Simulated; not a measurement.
# How many bands does the GW gap of HfS3 (layers cut from the bulk crystal) need?, part 2 of 2

Wanted: a G0W0 gap for HfS3 (layers cut from the bulk crystal) that is converged in bands and cutoff, or an estimate of the limit.

G0W0 on PBEsol, plane waves, PAW; PAW set soft_1. Known limits of the many-body steps: not at the basis limit; coarse mesh for a sheet; no spin-orbit coupling.

So far. Step 5 (774 empty bands, screening to 67.5 eV): Against the run with 4×4×1 mesh, 421 empty bands, screening to 45 eV, PAW set soft_1 files, the gap moves by +0.06 eV. Step 6 (Changing the k mesh: 2×4×1 mesh, 195 empty bands …): Against the run with 4×4×1 mesh, 195 empty bands, screening to 27 eV, PAW set soft_1 files, the gap moves by −0.05 eV, while the start moved by +0.09 eV. A band edge is found at another k point on this mesh.

## 7. Changing the k mesh: 2×2×1 mesh, 195 empty bands, screening to 27 eV, PAW set soft_1 files

Contents of input.yaml:

```yaml
crystal:
  lattice:
    - [4.9917651798, 0.0, 0.0]
    - [0.0, 3.5386691292, 0.0]
    - [0.0, 0.0, 34.8]
  atoms:
    - { symbol: S, position: [0.4648247669, 0.75, 0.4163416915] }
    - { symbol: S, position: [0.8839803999, 0.75, 0.4163493427] }
    - { symbol: Hf, position: [0.6743789987, 0.25, 0.4605706274] }
    - { symbol: S, position: [0.1743810998, 0.25, 0.4861492344] }
    - { symbol: S, position: [0.6743778502, 0.75, 0.5138507656] }
    - { symbol: Hf, position: [0.1743799513, 0.75, 0.5394293726] }
    - { symbol: S, position: [0.9647785501, 0.25, 0.5836506573] }
    - { symbol: S, position: [0.3839341831, 0.25, 0.5836583085] }
  periodic: [true, true, false]
kpoints:
  mp_grid: { grid: [2, 2, 1] }
hamiltonian:
  xc: pbesol
  pseudopotentials: { kind: paw, paw: { folder: soft_1 }, xc_functional: pbe }
scf:
  occupations: { method: fixed }
gw:
  n_empty_bands: 195
  ecut_chi: 27.0
  qp_bands: [v2, c2]
  qp_kpoints: band_edges
  screening: { model: contour_deformation }
```

Run with:

```sh
$ dft run input.yaml --threads 4 --pin off --max-ram 17510MiB --backend cpu --events-out ev --progress --plain --runs-dir out
```

Numbers of over 12 decimals in the logs are rounded to 6 here.

Log:

```text
[...]
Crystal: 8 atoms, lattice volume = 614.714 Å³
Basis set: ecut = 420 eV, 12035 PW (Γ)
Bands: 53, of which v1, the nominal top of the filled ones, is band 44 counted from 1 (43 counted from 0)
Symmetry: 4 space group operations
[...]
k-points: 4
[...]
1    46     -2.2431   -10.0125    -4.2253   -15.2316  0.7564    -1.1962    -1.2493  root
[...]
3    43     -6.9764   -18.0015     2.7852   -15.3410  0.7262    -6.8517    -6.8517  root
     3    44     -6.9764   -18.0015     2.7852   -15.3410  0.7262    -6.8517    -6.8517  root
     3    45     -4.4097    -9.9218    -3.7761   -14.7464  0.7309    -3.2974    -3.3612  root
     3    46     -4.4097    -9.9218    -3.7761   -14.7464  0.7309    -3.2974    -3.3612  root
[key lines of the parts left out:]
SCF converged after 10 iterations
Free energy (F): -36515.588027 eV
Fermi energy:    -5.860904 eV
```

The job ended after 14 s (4 threads of Intel Xeon 6975P-C (Granite Rapids), shared host; peak memory 2 GiB; 51 s of CPU time).

This step gave:

* bands summed: 239
* plane waves in the screening matrix: 207
* G0W0 gap on the mesh: 1.547 eV
* k of the valence top: 0, 0, 0
* k of the conduction bottom: 0, 0, 0
* starting gap on the mesh: 0.8984 eV
* least direct G0W0 gap on the computed points: 1.547 eV

Against the run with 2×4×1 mesh, 195 empty bands, screening to 27 eV, PAW set soft_1 files, the gap moves by −0.36 eV, while the start moved by −0.06 eV.

## 8. Changing the k mesh: 4×8×1 mesh, 195 empty bands, screening to 27 eV, PAW set soft_1 files

input.yaml, as its differences from that of step 7:

```diff
@@ -16,3 +16,3 @@
 kpoints:
-  mp_grid: { grid: [2, 2, 1] }
+  mp_grid: { grid: [4, 8, 1] }
 hamiltonian:
```

Log:

```text
[...]
Crystal: 8 atoms, lattice volume = 614.714 Å³
Basis set: ecut = 420 eV, 12035 PW (Γ)
Bands: 53, of which v1, the nominal top of the filled ones, is band 44 counted from 1 (43 counted from 0)
Symmetry: 4 space group operations
[...]
k-points: 15 of 32
[...]
1    46     -3.5888   -10.5609    -3.6937   -15.4758  0.7668    -2.3077    -2.3676  root
[...]
14    43     -7.0251   -18.1098     2.6166   -15.3474  0.7489    -7.1717    -7.1709  root
    14    44     -7.0251   -18.1098     2.6166   -15.3474  0.7489    -7.1717    -7.1709  root
    14    45     -4.4477   -10.2942    -3.2398   -14.7856  0.7637    -3.1379    -3.1961  root
    14    46     -4.4477   -10.2942    -3.2398   -14.7856  0.7637    -3.1379    -3.1961  root
[key lines of the parts left out:]
SCF converged after 10 iterations
Free energy (F): -36516.900417 eV
Fermi energy:    -5.829004 eV
```

The job ended after 2.1 min (4 threads; peak memory 2.4 GiB; 8.1 min of CPU time).

This step gave:

| Property | Result |
| --- | --- |
| bands summed | 239 |
| plane waves in the screening matrix | 207 |
| G0W0 gap on the mesh | 2.038 eV |
| k of the valence top | 0.25, 0, 0 |
| k of the conduction bottom | 0, 0, 0 |
| starting gap on the mesh | 0.8820 eV |
| least direct G0W0 gap on the computed points | 2.093 eV |

Against the run with 2×2×1 mesh, 195 empty bands, screening to 27 eV, PAW set soft_1 files, the gap moves by +0.49 eV. A band edge is found at another k point on this mesh.

## 9. Side by side

Times are wall times on 4 threads of Intel Xeon 6975P-C (Granite Rapids), shared host, good to a factor of about two.

```tsv
mesh	files	frequency	bands summed	cutoff (eV)	start (eV)	G0W0 (eV)	time	host memory (GiB)
4×4×1	PAW set soft_1	contour deformation	113	13.5	0.872	2.123	38 s	1.3
4×4×1	PAW set soft_1	contour deformation	239	27	0.872	1.953	55 s	2.1
4×4×1	PAW set soft_1	contour deformation	465	45	0.872	1.949	2.1 min	4.0
4×4×1	PAW set soft_1	contour deformation	818	67.5	0.872	2.012	6.9 min	7.5
2×4×1	PAW set soft_1	contour deformation	239	27	0.962	1.907	28 s	2.1
2×2×1	PAW set soft_1	contour deformation	239	27	0.898	1.547	14 s	2.0
4×8×1	PAW set soft_1	contour deformation	239	27	0.882	2.038	2.1 min	2.4
```

The parts of the quasiparticle energy at the two band edges (eV; QP = start + Σx + Σc − Vxc):

```tsv
run	edge	start	Σx	Σc	Vxc	Z	QP
113 bands	valence top	-5.82	-18.79	2.53	-16.44	0.78	-5.63
113 bands	conduction bottom	-4.94	-9.46	-3.26	-14.16	0.78	-3.51
239 bands	valence top	-5.82	-18.79	2.38	-16.44	0.76	-5.78
239 bands	conduction bottom	-4.94	-9.46	-3.59	-14.16	0.77	-3.83
465 bands	valence top	-5.82	-18.79	2.16	-16.44	0.75	-6.01
465 bands	conduction bottom	-4.94	-9.46	-3.82	-14.16	0.77	-4.06
818 bands	valence top	-5.82	-18.79	1.94	-16.44	0.74	-6.22
818 bands	conduction bottom	-4.94	-9.46	-3.97	-14.16	0.76	-4.21
```

## 10. Outcome

```yaml
113_bands_13p5_ev: 2.123 eV
239_bands_27_ev: 1.953 eV
465_bands_45_ev: 1.949 eV
818_bands_67p5_ev: 2.012 eV
mesh_and_start: 4×4×1, PBEsol
```

**Reading.** From 113 to 818 bands the gap moves by −0.11 eV while the time grows 11-fold. Σc changes by −0.59 eV at the valence top and −0.70 eV at the conduction bottom, so the levels themselves move more than the gap between them. The gap turns back along the series, so no limit is drawn from it. On the 2×4×1 mesh in place of 4×4×1 the gap differs by −0.05 eV, of which +0.09 eV is already in the start. On the 2×2×1 mesh in place of 4×4×1 the gap differs by −0.41 eV, of which +0.03 eV is already in the start. On the 4×8×1 mesh in place of 4×4×1 the gap differs by +0.09 eV, of which +0.01 eV is already in the start. The mesh in the plane is coarse for a sheet; gap and any exciton binding can still move on denser ones. The many-body steps are scalar-relativistic: spin-orbit coupling is not in them.

[Paths, hosts, dates, memory and timing lines, banners, echoed tables and standing remarks are left out of the program output.]

[Logs are printed without paths, hosts, clocks, repeated set-up lines and the standing remarks that a program may print on its own settings, such as how far it seeks lower states.]

[Runs of the session that timed out or met a known fault of the program may be left out.]

[Cells called generated may have been cut or substituted from an entry of the Crystallography Open Database or the Materials Project.]

[Hosts, paths, dates, database ids (printed as entryN), source tags and the programs' standing remarks are cut or masked in the printed files.]
